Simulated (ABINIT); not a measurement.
## Excitons of CsGeCl3 (R3m): kernels and approximations

Wanted: excitons and ε₂ of CsGeCl3 (R3m), with cost.

Program: ABINIT 10.8.3. Level of theory: LDA and many-body steps on it, plane waves. Results are calculated unless marked as measured.

This is a report of a sequence of runs, with most program output left out.

**1. The starting structure**

The structure is trigonal, space group R3m (No. 160). Conventional cell: a = 7.694 Å, b = 7.694 Å, c = 9.535 Å, α = 90.00°, β = 90.00°, γ = 120.00°. Nearest to Cs lie 12 Cl at 3.86 to 3.90 Å. Nearest to Ge lie 3 Cl at 2.37 Å. Nearest to Cl lie 2 Ge at 2.37 to 3.10 Å and 4 Cs at 3.86 to 3.90 Å. Farther neighbours and most contacts between anions are not listed.

The cell and positions are those that the Materials Project relaxed with its own functionals (PBE, PBE+U or r2SCAN), kept fixed. Spin-orbit coupling is left out unless a step names it.

**2. Empty states on the mesh, 2×2×2 mesh, 188 bands**

This step: ABINIT 10.8.3; DFT, LDA, plane waves, norm-conserving pseudopotentials.

The sums over transitions need many empty states on a uniform mesh; this step solves for them.

File run.abi:

```
acell 3*1.0 Angstrom
rprim 
  3.846816390705 2.220960478697 3.178300533600
  -3.846816390705 2.220960478697 3.178300533600
  -0.000000000000 -4.441920957394 3.178300533600
ntypat 3
znucl 55 32 17
natom 5
typat 1 2 3 3 3
xred 
  0.998403350000 0.998403350000 0.998403350000
  0.515533150000 0.515533150000 0.515533150000
  0.496712670000 0.496712670000 0.948638170000
  0.496712670000 0.948638170000 0.496712670000
  0.948638170000 0.496712670000 0.496712670000
pp_dirpath "pseudos"
pseudos "Cs.upf, Ge.upf, Cl.upf"
ecut 56
ngkpt 2 2 2
nshiftk 1
shiftk 0 0 0
kptopt 1
chksymbreak 0
iscf -2
irdden 1
istwfk *1
nband 188
nbdbuf 16
tolwfr 1e-09
nstep 60
prtvol 0
indata_prefix "in"
outdata_prefix "out"
tmpdata_prefix "tmp"
```

Launch:

```console
> OMP_NUM_THREADS=1 mpirun -n 4 abinit run.abi > log
```

It took 2.6 min on 4 MPI ranks of AMD EPYC 9R45, shared host; peak memory 0.76 GiB; 10 min of CPU time.

This step gave:

| Item | Value |
| --- | --- |
| gap | 1.977 eV |
| k of the valence top | 0.5, 0.5, 0.5 |
| k of the conduction bottom | 0.5, 0.5, 0.5 |
| least direct gap | 1.977 eV |
| k points computed | 4 |
| lowest point of the top converged band, above the valence top | 46.91 eV |

On this mesh the gap is 1.977 eV.

The density comes from a self-consistent run that is not shown.

**3. Screening, 2×2×2 mesh, 172 bands, screening to 119.7 eV**

The RPA dielectric matrix is built and inverted for each q.

This step: RPA screening on LDA, plane waves, norm-conserving pseudopotentials.

run.abi, as its differences from that of step 2:

```diff
@@ -23,10 +23,11 @@
 chksymbreak 0
-iscf -2
-irdden 1
 istwfk *1
-nband 188
-nbdbuf 16
-tolwfr 1e-09
-nstep 60
-prtvol 0
+occopt 1
+irdwfk 1
+optdriver 3
+nband 172
+ecuteps 4.4
+inclvkb 2
+awtr 1
+symchi 1
 indata_prefix "in"
```

Wall time 54 s (4 MPI ranks); peak memory 2.9 GiB; 3.6 min of CPU time.

Numbers from this step:

```
ε∞ with local fields, on this mesh, along the program's q direction : 5.965
the same without local fields                                       : 7.231
plasma frequency                                                    : 20.98 eV
plane waves in the screening matrix                                 : 467
```

Local fields lower ε∞ by 18 %. On a Γ-centred mesh this coarse the value itself is usually too large, while a short band sum pulls it down.

**4. Self-energy, 2×2×2 mesh, 172 bands, screening to 119.7 eV**

The self-energy is evaluated for the states that the input lists, and the levels follow from it, in one-shot runs by the linearised quasiparticle equation.

This step: G0W0 on LDA, plane waves, norm-conserving pseudopotentials.

run.abi, as its differences from that of step 3:

```diff
@@ -26,8 +26,17 @@
 irdwfk 1
-optdriver 3
+optdriver 4
 nband 172
+gwcalctyp 0
+ecutsigx 56
+symsigma 1
+nkptgw 2
+kptgw 
+  0.5000000000 0.5000000000 0.5000000000
+  0.0000000000 0.0000000000 0.0000000000
+bdgw 
+  25 28
+  24 29
 ecuteps 4.4
-inclvkb 2
-awtr 1
-symchi 1
+irdscr 1
+ppmodel 1
 indata_prefix "in"
```

Run time: 16 s. Hardware: 4 MPI ranks; peak memory 2 GiB; 64 s of CPU time.

Numbers from this step:

```yaml
g0w0_gap_on_the_points_computed: 3.618 eV
starting_gap_on_the_mesh: 1.977 eV
k_of_the_valence_top: 0.5, 0.5, 0.5
k_of_the_conduction_bottom: 0.5, 0.5, 0.5
least_direct_g0w0_gap_on_the_computed_points: 3.618 eV
```

The gap on the mesh goes from 1.98 eV to 3.62 eV, a correction of +1.64 eV.

The gap opens by 1.641 eV; the next steps shift the empty bands rigidly by 1.641 eV.

**5. Excitons**

Optical absorption needs the electron-hole interaction, solved here in a basis of vertical transitions on the mesh.

This step: Bethe-Salpeter equation on LDA with a scissors shift, plane waves, norm-conserving pseudopotentials.

run.abi, as its differences from that of step 4:

```diff
@@ -26,17 +26,17 @@
 irdwfk 1
-optdriver 4
-nband 172
-gwcalctyp 0
-ecutsigx 56
-symsigma 1
-nkptgw 2
-kptgw 
-  0.5000000000 0.5000000000 0.5000000000
-  0.0000000000 0.0000000000 0.0000000000
-bdgw 
-  25 28
-  24 29
-ecuteps 4.4
+optdriver 99
+bs_calctype 1
+mbpt_sciss 1.641 eV
+bs_loband 18
+nband 36
+bs_exchange_term 1
+bs_coulomb_term 11
+bs_coupling 0
+bs_algorithm 1
+bs_freq_mesh 0 10 0.1 eV
+zcut 0.15 eV
+ecuteps 4
+ecutwfn 28
+inclvkb 2
 irdscr 1
-ppmodel 1
 indata_prefix "in"
```

Wall time 28 s (4 MPI ranks); peak memory 0.8 GiB; 1.8 min of CPU time.

Numbers from this step:

* direct gap of the transition levels: 3.618 eV
* transitions in the window: 720
* first strong exciton (over a fiftieth of the strongest listed): 2.947 eV
* lowest state: 2.947 eV
* binding of the lowest state below the direct gap: 0.6707 eV
* Coulomb term of one mesh cell: 0.6277 eV

The binding is 1.1 times the screened Coulomb term of one mesh cell (0.63 eV), so it is not shown settled.

The lowest state lies at 2.947 eV, 0.671 eV under the direct gap.

Lines within 3 meV are set at the lowest of them, and the highest group, which the list may cut short, is left out. Exciton lines, with heights relative to the strongest:

| position (eV) | lines merged | oscillator strength, relative |
| --- | --- | --- |
| 2.947 | 1 | 51 |
| 2.962 | 2 | 100 |
| 4.071 | 1 | 22 |
| 4.137 | 2 | 55 |
| 4.272 | 2 | 2.5 |
| 4.331 | 1 | 0.0 |
| 4.952 | 1 | 0.0 |
| 4.982 | 2 | 1.8 |
| 5.037 | 1 | 5.5 |
| 5.040 | 1 | 5.2 |
| 5.049 | 1 | 4.2 |

The ε₂ has structure finer than the step of the table below, so its rows give means over 0.5 eV, whole bins alone (the curve runs from 0 to 10 eV). Peaks (eV: height): BSE 3.00: 21.0, 4.10: 11.5, 5.40: 5.33; no electron-hole interaction 3.60: 12.6, 4.80: 14.9, 6.00: 8.43, 7.20: 6.49, 9.30: 3.43; Kohn-Sham, no shift 2.00: 12.8, 3.20: 14.1, 4.40: 8.65, 5.60: 6.38, 7.60: 3.55.

Mean over the three Cartesian directions of q; broadening 0.15 eV; transition window only. Limits: finite bands, cutoff and mesh; no spin-orbit coupling; coarse k mesh; exciton not shown settled in the k mesh. Table of ε₂ by photon energy; means over each step:

| photon energy (eV) | BSE | no electron-hole interaction | Kohn-Sham, no shift |
| --- | --- | --- | --- |
| 0.5 | 0.0549 | 0.0238 | 0.121 |
| 1.0 | 0.129 | 0.0520 | 0.358 |
| 1.5 | 0.266 | 0.0921 | 1.62 |
| 2.0 | 0.641 | 0.161 | 7.96 |
| 2.5 | 3.13 | 0.320 | 2.33 |
| 3.0 | 13.7 | 0.976 | 8.59 |
| 3.5 | 2.89 | 7.20 | 4.44 |
| 4.0 | 7.02 | 3.33 | 2.90 |
| 4.5 | 3.10 | 5.61 | 5.62 |
| 5.0 | 2.84 | 7.55 | 2.45 |
| 5.5 | 3.92 | 2.16 | 5.32 |
| 6.0 | 3.03 | 6.04 | 4.22 |
| 6.5 | 4.03 | 2.42 | 1.75 |
| 7.0 | 2.30 | 4.74 | 1.62 |
| 7.5 | 1.53 | 4.83 | 2.73 |
| 8.0 | 2.10 | 2.25 | 3.07 |
| 8.5 | 2.70 | 1.56 | 3.16 |
| 9.0 | 2.20 | 2.32 | 2.27 |
| 9.5 | 2.40 | 3.09 | 1.51 |

**6. Triplet (no exchange term)**

run.abi, as its differences from that of step 5:

```diff
@@ -29,5 +29,5 @@
 mbpt_sciss 1.641 eV
-bs_loband 18
-nband 36
-bs_exchange_term 1
+bs_loband 21
+nband 30
+bs_exchange_term 0
 bs_coulomb_term 11
@@ -35,3 +35,3 @@
 bs_algorithm 1
-bs_freq_mesh 0 10 0.1 eV
+bs_freq_mesh 0 8 0.05 eV
 zcut 0.15 eV
```

Wall time 7.9 s (4 MPI ranks); peak memory 0.82 GiB.

The lowest triplet lies at 2.647 eV; without spin-orbit coupling triplets are dark, so no spectrum is read.

**7. Beyond Tamm-Dancoff**

run.abi, as its differences from that of step 6:

```diff
@@ -31,5 +31,5 @@
 nband 30
-bs_exchange_term 0
+bs_exchange_term 1
 bs_coulomb_term 11
-bs_coupling 0
+bs_coupling 1
 bs_algorithm 1
```

The job ended after 9.5 s (4 MPI ranks; peak memory 0.66 GiB; 37 s of CPU time).

Numbers from this step:

```
direct gap of the transition levels              : 3.618 eV
transitions in the window                        : 192
lowest state                                     : 2.95 eV
binding of the lowest state below the direct gap : 0.6680 eV
Coulomb term of one mesh cell                    : 0.6277 eV
```

The binding is 1.1 times the screened Coulomb term of one mesh cell (0.63 eV), so it is not shown settled.

The lowest state lies at 2.950 eV, 0.668 eV under the direct gap.

**8. Dielectric constant by perturbation theory**

ε∞ sets how strongly the crystal screens. Perturbation theory gives it with local fields and without a sum over empty bands.

This step: DFT, LDA, linear response to an electric field, plane waves, norm-conserving pseudopotentials.

run.abi, as its differences from that of step 7:

```diff
@@ -18,25 +18,31 @@
 ecut 56
-ngkpt 2 2 2
+ngkpt 4 4 4
 nshiftk 1
-shiftk 0 0 0
-kptopt 1
+shiftk 0.5 0.5 0.5
 chksymbreak 0
+ndtset 3
+nband 26
+occopt 1
 istwfk *1
-occopt 1
-irdwfk 1
-optdriver 99
-bs_calctype 1
-mbpt_sciss 1.641 eV
-bs_loband 21
-nband 30
-bs_exchange_term 1
-bs_coulomb_term 11
-bs_coupling 1
-bs_algorithm 1
-bs_freq_mesh 0 8 0.05 eV
-zcut 0.15 eV
-ecuteps 4
-ecutwfn 28
-inclvkb 2
-irdscr 1
+nstep 60
+tolwfr1 1e-18
+iscf2 -3
+rfelfd2 2
+kptopt2 2
+getwfk2 1
+tolwfr2 1e-18
+rfelfd3 3
+kptopt3 2
+getwfk3 1
+getddk3 2
+tolvrs3 1e-08
+rfdir 1 1 1
+nqpt2 1
+nqpt3 1
+qpt 0 0 0
+prtwf3 0
+prtden 0
+optforces1 0
+optstress1 0
+kptopt1 1
 indata_prefix "in"
```

Wall time 13 min (4 MPI ranks); peak memory 1.6 GiB; 52 min of CPU time.

The field response gives a mean ε∞ of 3.48, which the model screening below takes as its input.

**9. Model screening**

This step: Bethe-Salpeter equation on LDA with a scissors shift, plane waves, norm-conserving pseudopotentials.

run.abi, as its differences from that of step 8:

```diff
@@ -18,31 +18,28 @@
 ecut 56
-ngkpt 4 4 4
+ngkpt 2 2 2
 nshiftk 1
-shiftk 0.5 0.5 0.5
+shiftk 0 0 0
+kptopt 1
 chksymbreak 0
-ndtset 3
-nband 26
+istwfk *1
 occopt 1
-istwfk *1
-nstep 60
-tolwfr1 1e-18
-iscf2 -3
-rfelfd2 2
-kptopt2 2
-getwfk2 1
-tolwfr2 1e-18
-rfelfd3 3
-kptopt3 2
-getwfk3 1
-getddk3 2
-tolvrs3 1e-08
-rfdir 1 1 1
-nqpt2 1
-nqpt3 1
-qpt 0 0 0
-prtwf3 0
-prtden 0
-optforces1 0
-optstress1 0
-kptopt1 1
+irdwfk 1
+optdriver 99
+bs_calctype 1
+mbpt_sciss 1.641 eV
+bs_loband 18
+nband 36
+bs_exchange_term 1
+bs_coulomb_term 21
+bs_coupling 0
+bs_algorithm 2
+bs_freq_mesh 0 10 0.1 eV
+zcut 0.15 eV
+ecuteps 4
+ecutwfn 28
+inclvkb 2
+mdf_epsinf 3.48
+irdden 1
+bs_haydock_niter 300
+bs_haydock_tol -0.02 0
 indata_prefix "in"
```

Elapsed: 27 s, on 4 MPI ranks; peak memory 0.85 GiB.

This step gave:

* direct gap of the transition levels: 3.618 eV
* transitions in the window: 720
* Coulomb term of one mesh cell: 1.077 eV

**10. Empty states on the mesh, 4×4×4 mesh, 43 bands**

This step: DFT, LDA, plane waves, norm-conserving pseudopotentials.

run.abi, as its differences from that of step 9:

```diff
@@ -18,28 +18,15 @@
 ecut 56
-ngkpt 2 2 2
+ngkpt 4 4 4
 nshiftk 1
-shiftk 0 0 0
-kptopt 1
+shiftk 0.11 0.21 0.31
+kptopt 3
 chksymbreak 0
+iscf -2
+irdden 1
 istwfk *1
-occopt 1
-irdwfk 1
-optdriver 99
-bs_calctype 1
-mbpt_sciss 1.641 eV
-bs_loband 18
-nband 36
-bs_exchange_term 1
-bs_coulomb_term 21
-bs_coupling 0
-bs_algorithm 2
-bs_freq_mesh 0 10 0.1 eV
-zcut 0.15 eV
-ecuteps 4
-ecutwfn 28
-inclvkb 2
-mdf_epsinf 3.48
-irdden 1
-bs_haydock_niter 300
-bs_haydock_tol -0.02 0
+nband 43
+nbdbuf 4
+tolwfr 1e-09
+nstep 60
+prtvol 0
 indata_prefix "in"
```

The job ended after 6.4 min (4 MPI ranks; peak memory 1.4 GiB).

This step gave:

```yaml
gap: 2.202 eV
k_of_the_valence_top: -0.4725, -0.4475, -0.4225
k_of_the_conduction_bottom: -0.4725, -0.4475, -0.4225
least_direct_gap: 2.202 eV
k_points_computed: 64
lowest_point_of_the_top_converged_band_above_the_valence_top: 8.098 eV
```

On this mesh the gap is 2.202 eV.

**11. Denser, shifted k mesh (4×4×4)**

This step: Bethe-Salpeter equation on LDA with a scissors shift, plane waves, norm-conserving pseudopotentials.

run.abi, as its differences from that of step 10:

```diff
@@ -23,10 +23,23 @@
 chksymbreak 0
-iscf -2
+istwfk *1
+occopt 1
+irdwfk 1
+optdriver 99
+bs_calctype 1
+mbpt_sciss 1.641 eV
+bs_loband 18
+nband 36
+bs_exchange_term 1
+bs_coulomb_term 21
+bs_coupling 0
+bs_algorithm 2
+bs_freq_mesh 0 10 0.1 eV
+zcut 0.15 eV
+ecuteps 3
+ecutwfn 28
+inclvkb 2
+mdf_epsinf 3.48
 irdden 1
-istwfk *1
-nband 43
-nbdbuf 4
-tolwfr 1e-09
-nstep 60
-prtvol 0
+bs_haydock_niter 300
+bs_haydock_tol -0.02 0
 indata_prefix "in"
```

It took 18 min on 4 MPI ranks; peak memory 4.9 GiB; 71 min of CPU time.

This step gave:

| Quantity | Value |
| --- | --- |
| direct gap of the transition levels | 3.842 eV |
| transitions in the window | 5760 |
| Coulomb term of one mesh cell | 0.5384 eV |

Mean over the three Cartesian directions of q; broadening 0.15 eV; transition window only. Limits: finite bands, cutoff and mesh; no spin-orbit coupling; exciton not shown settled in the k mesh. The ε₂ by photon energy; read off at these points:

| photon energy (eV) | BSE | no electron-hole interaction | Kohn-Sham, no shift |
| --- | --- | --- | --- |
| 0.00 | 0 | 0 | 0 |
| 0.50 | 0.0150 | 0.00773 | 0.0251 |
| 1.00 | 0.0331 | 0.0164 | 0.0597 |
| 1.50 | 0.059 | 0.0271 | 0.131 |
| 2.00 | 0.105 | 0.0422 | 0.486 |
| 2.50 | 0.219 | 0.0668 | 1.55 |
| 3.00 | 0.819 | 0.118 | 3.07 |
| 3.20 | 2.25 | 0.159 | 3.47 |
| 3.50 | 3.13 | 0.304 | 3.09 |
| 4.00 | 4.70 | 1.32 | 2.93 |
| 4.50 | 2.67 | 2.23 | 2.16 |
| 4.80 | 2.19 | 3.47 | 1.64 |
| 5.00 | 2.31 | 3.38 | 1.58 |
| 5.30 | 2.59 | 3.01 | 1.91 |
| 5.50 | 1.84 | 2.91 | 2.60 |
| 6.00 | 1.85 | 2.51 | 3.06 |
| 6.50 | 3.19 | 1.61 | 2.95 |
| 6.70 | 3.38 | 1.61 | 2.83 |
| 7.00 | 2.91 | 2.12 | 2.70 |
| 7.50 | 2.56 | 3.01 | 3.35 |
| 7.70 | 2.69 | 3.07 | 3.58 |
| 8.00 | 2.64 | 2.99 | 3.40 |
| 8.50 | 2.50 | 2.73 | 3.14 |
| 9.00 | 2.35 | 3.18 | 2.36 |
| 9.40 | 2.28 | 3.58 | 1.80 |
| 9.50 | 2.23 | 3.50 | 1.72 |
| 10.00 | 1.52 | 3.15 | 1.56 |

**12. Empty states on the mesh, 4×4×4 mesh, 43 bands**

This step: DFT, LDA, plane waves, norm-conserving pseudopotentials.

run.abi, as its differences from that of step 11:

```diff
@@ -23,23 +23,10 @@
 chksymbreak 0
+iscf -2
+irdden 1
 istwfk *1
-occopt 1
-irdwfk 1
-optdriver 99
-bs_calctype 1
-mbpt_sciss 1.641 eV
-bs_loband 18
-nband 36
-bs_exchange_term 1
-bs_coulomb_term 21
-bs_coupling 0
-bs_algorithm 2
-bs_freq_mesh 0 10 0.1 eV
-zcut 0.15 eV
-ecuteps 3
-ecutwfn 28
-inclvkb 2
-mdf_epsinf 3.48
-irdden 1
-bs_haydock_niter 300
-bs_haydock_tol -0.02 0
+nband 43
+nbdbuf 4
+tolwfr 1e-09
+nstep 60
+prtvol 0
 indata_prefix "in"
```

Run time: 6.3 min. Hardware: 4 MPI ranks; peak memory 1.4 GiB.

This step gave:

```
gap                                                           : 2.202 eV
k of the valence top                                          : -0.4725, -0.4475, -0.4225
k of the conduction bottom                                    : -0.4725, -0.4475, -0.4225
least direct gap                                              : 2.202 eV
k points computed                                             : 64
lowest point of the top converged band, above the valence top : 8.098 eV
```

On this mesh the gap is 2.202 eV.

**13. Denser, shifted k mesh (4×4×4)**

This step: Bethe-Salpeter equation on LDA with a scissors shift, plane waves, norm-conserving pseudopotentials.

run.abi, as its differences from that of step 12:

```diff
@@ -23,10 +23,23 @@
 chksymbreak 0
-iscf -2
+istwfk *1
+occopt 1
+irdwfk 1
+optdriver 99
+bs_calctype 1
+mbpt_sciss 1.641 eV
+bs_loband 18
+nband 36
+bs_exchange_term 1
+bs_coulomb_term 21
+bs_coupling 0
+bs_algorithm 2
+bs_freq_mesh 0 10 0.1 eV
+zcut 0.15 eV
+ecuteps 3
+ecutwfn 28
+inclvkb 2
+mdf_epsinf 3.48
 irdden 1
-istwfk *1
-nband 43
-nbdbuf 4
-tolwfr 1e-09
-nstep 60
-prtvol 0
+bs_haydock_niter 300
+bs_haydock_tol -0.02 0
 indata_prefix "in"
```

Wall time 18 min (4 MPI ranks); peak memory 4.9 GiB; 72 min of CPU time.

Numbers from this step:

```yaml
direct_gap_of_the_transition_levels: 3.842 eV
transitions_in_the_window: 5760
coulomb_term_of_one_mesh_cell: 0.5384 eV
```

**14. Two recursion steps**

run.abi, as its differences from that of step 13:

```diff
@@ -18,6 +18,6 @@
 ecut 56
-ngkpt 4 4 4
+ngkpt 2 2 2
 nshiftk 1
-shiftk 0.11 0.21 0.31
-kptopt 3
+shiftk 0 0 0
+kptopt 1
 chksymbreak 0
@@ -29,17 +29,15 @@
 mbpt_sciss 1.641 eV
-bs_loband 18
-nband 36
+bs_loband 25
+nband 29
 bs_exchange_term 1
-bs_coulomb_term 21
+bs_coulomb_term 11
 bs_coupling 0
 bs_algorithm 2
-bs_freq_mesh 0 10 0.1 eV
+bs_freq_mesh 0 7 0.05 eV
 zcut 0.15 eV
-ecuteps 3
+ecuteps 4
 ecutwfn 28
 inclvkb 2
-mdf_epsinf 3.48
-irdden 1
-bs_haydock_niter 300
-bs_haydock_tol -0.02 0
+irdscr 1
+bs_haydock_niter 2
 indata_prefix "in"
```

Elapsed: 5.7 s, on 4 MPI ranks; peak memory 0.81 GiB.

The run ended normally, though the input holds a fault or crude settings.

The fault put into this input: two recursion steps.

**15. The runs together**

Times are wall times on 4 MPI ranks of AMD EPYC 9R45, shared host, good to a factor of about two.

| run | mesh | transitions | broadening (eV) | direct gap (eV) | lowest state (eV) | binding (eV) | mesh cell's term (eV) | tallest peak (eV) | height | time |
| --- | --- | --- | --- | --- | --- | --- | --- | --- | --- | --- |
| excitons | 2×2×2 | 720 | 0.15 | 3.618 | 2.947 | 0.671 | 0.628 | 3.00 | 21.0 | 28 s |
| triplet (no exchange term) | 2×2×2 | 192 | 0.15 | 3.618 | 2.647 | 0.971 | 0.628 | - | - | 7.9 s |
| beyond Tamm-Dancoff | 2×2×2 | 192 | 0.15 | 3.618 | 2.950 | 0.668 | 0.628 | 2.95 | 19.9 | 9.5 s |
| model screening | 2×2×2 | 720 | 0.15 | 3.618 | - | - | 1.077 | 2.60 | 18.1 | 27 s |
| denser, shifted k mesh (4×4×4) | 4×4×4 | 5760 | 0.15 | 3.842 | - | - | 0.538 | 4.00 | 4.70 | 18 min |
| denser, shifted k mesh (4×4×4) | 4×4×4 | 5760 | 0.15 | 3.842 | - | - | 0.538 | 4.00 | 4.70 | 18 min |

**16. Outcome**

* excitons: lowest state 2.947 eV (not settled in the k mesh)
* triplet (no exchange term): lowest state 2.647 eV (not settled in the k mesh)
* beyond Tamm-Dancoff: lowest state 2.950 eV (not settled in the k mesh)
* model screening: tallest peak 2.6 eV
* denser, shifted k mesh (4×4×4): tallest peak 4.0 eV
* denser, shifted k mesh (4×4×4): tallest peak 4.0 eV

On the 2×2×2 mesh the lowest exciton lies at 2.947 eV, 0.671 eV below the direct gap; one cell of the mesh carries a screened Coulomb term of 0.63 eV by a cubic estimate, rough for this lattice, so this binding is not shown settled. Triplet (no exchange term), against «excitons (2×2×2)»: the lowest state moves by −0.301 eV (keys changed: bs_loband, nband, bs_exchange_term and bs_freq_mesh). Triplets are dark. Beyond Tamm-Dancoff, against «excitons (2×2×2)»: the lowest state stays within 0.01 eV (keys changed: bs_loband, nband, bs_coupling and bs_freq_mesh). Model screening, against «excitons (2×2×2)»: the tallest peak goes from 3.00 eV to 2.60 eV (keys changed: bs_coulomb_term, bs_algorithm, irdscr, mdf_epsinf, irdden, bs_haydock_niter and bs_haydock_tol). Denser, shifted k mesh (4×4×4), against «model screening (2×2×2)»: the tallest peak goes from 2.60 eV to 4.00 eV (keys changed: ngkpt, shiftk, kptopt and ecuteps). Denser, shifted k mesh (4×4×4), against «denser, shifted k mesh (4×4×4)»: the tallest peak stays. For «beyond Tamm-Dancoff» the program prints the energy to 0.01 eV alone, so further digits and smaller shifts mean nothing. A rigid shift treats all transitions alike. In the G0W0 table the openings from the upper filled bands to the empty bands at the same k run from +1.64 to +2.22 eV (median +1.82), where the shift is +1.64 eV, so peaks stand off by such differences. Lines within a few meV of each other can be one level split by numerical noise, or distinct levels. Screening is static and electronic alone, and only transitions inside the band window count. The 2×2×2 mesh is coarse for this cell, which bears on the long-range parts of exchange and screening. The many-body steps are scalar-relativistic: spin-orbit coupling is not in them.

[Paths, hosts, dates, memory and timing lines, banners, echoed tables and standing remarks are left out of the program output.]

[Logs are printed without paths, hosts, clocks, repeated set-up lines and the standing remarks that a program may print on its own settings, such as how far it seeks lower states.]

[Runs of the session that timed out or met a known fault of the program may be left out.]

[Hosts, paths, dates, database ids (printed as entryN), source tags and the programs' standing remarks are cut or masked in the printed files.]

[G0W0 gaps are taken among the corrected bands and points alone; a level outside them can change the order at an edge.]

[Where the unnamed code stands beside ABINIT at settings called matched, ABINIT's density can come from a denser mesh and the files from another edition; pairs whose starting gaps differed by over 0.03 eV were left out, so agreement reads better than it is.]
